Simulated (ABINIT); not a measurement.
Cl (Cmce), treated twice.

```xyz
4
Lattice="3.1450 -2.2500 0.0000 3.1450 2.2500 0.0000 0.0000 0.0000 8.2100" Properties=species:S:1:pos:R:3 pbc="T T T"
Cl    3.1450   -1.6650    0.8210
Cl    3.1450   -0.5850    4.9260
Cl    3.1450    1.6650    7.3890
Cl    3.1450    0.5850    3.2840
```

The cell and positions come from the Crystallography Open Database and are kept as given unless a step says otherwise.

The first (ABINIT, G0W0 on PBE, norm-conserving files, 4×4×2 mesh, 155 bands, screening to 130.6 eV, Godby-Needs plasmon pole) moved the gap on the mesh from 2.47 eV to 5.63 eV.

Question: What gap does the second give (ABINIT, evGW0 on PBE, norm-conserving files, 4×4×2 mesh, 155 bands, screening to 130.6 eV, Godby-Needs plasmon pole, carried to self-consistency)?

5.98 eV, that is +0.35 eV from the first. Updating the levels in G widens the gap a little.

The 4×4×2 mesh is coarse for this cell, which bears on the long-range parts of exchange and screening.

Wall times in the study that this comes from, which may hold more runs than are used here (ABINIT, PBE, Cl, 4 atoms, cutoff 25 Ha), all on 8 MPI ranks of Arm Neoverse N1, shared host:

| run | k-mesh | bands | screening cutoff | frequencies | runs | wall time |
| --- | --- | --- | --- | --- | --- | --- |
| SCF | 6×6×4 | – | – | – | 1 | 28 s |
| states at fixed density | 4×4×2 | 163 | – | – | 1 | 3.9 min |
| screening | 4×4×2 | 155 | 4.8 Ha | plasmon pole | 1 | 2.6 min |
| G0W0 self-energy | 4×4×2 | 155 | 4.8 Ha | plasmon pole | 1 | 34 s |
| evGW0 self-energy, one cycle | 4×4×2 | 155 | 4.8 Ha | plasmon pole | 4 | 20 min each |

Each time is that of one step. Some steps read the files of earlier runs, which need not all be listed here.

[Paths, hosts, dates, memory and timing lines, banners, echoed tables and standing remarks are left out of the program output.]

[Logs are printed without paths, hosts, clocks, repeated set-up lines and the standing remarks that a program may print on its own settings, such as how far it seeks lower states.]

[Runs of the session that timed out or met a known fault of the program may be left out.]

[Hosts, paths, dates, database ids (printed as entryN), source tags and the programs' standing remarks are cut or masked in the printed files.]

[G0W0 gaps are taken among the corrected bands and points alone; a level outside them can change the order at an edge.]

[Where the unnamed code stands beside ABINIT at settings called matched, ABINIT's density can come from a denser mesh and the files from another edition; pairs whose starting gaps differed by over 0.03 eV were left out, so agreement reads better than it is.]
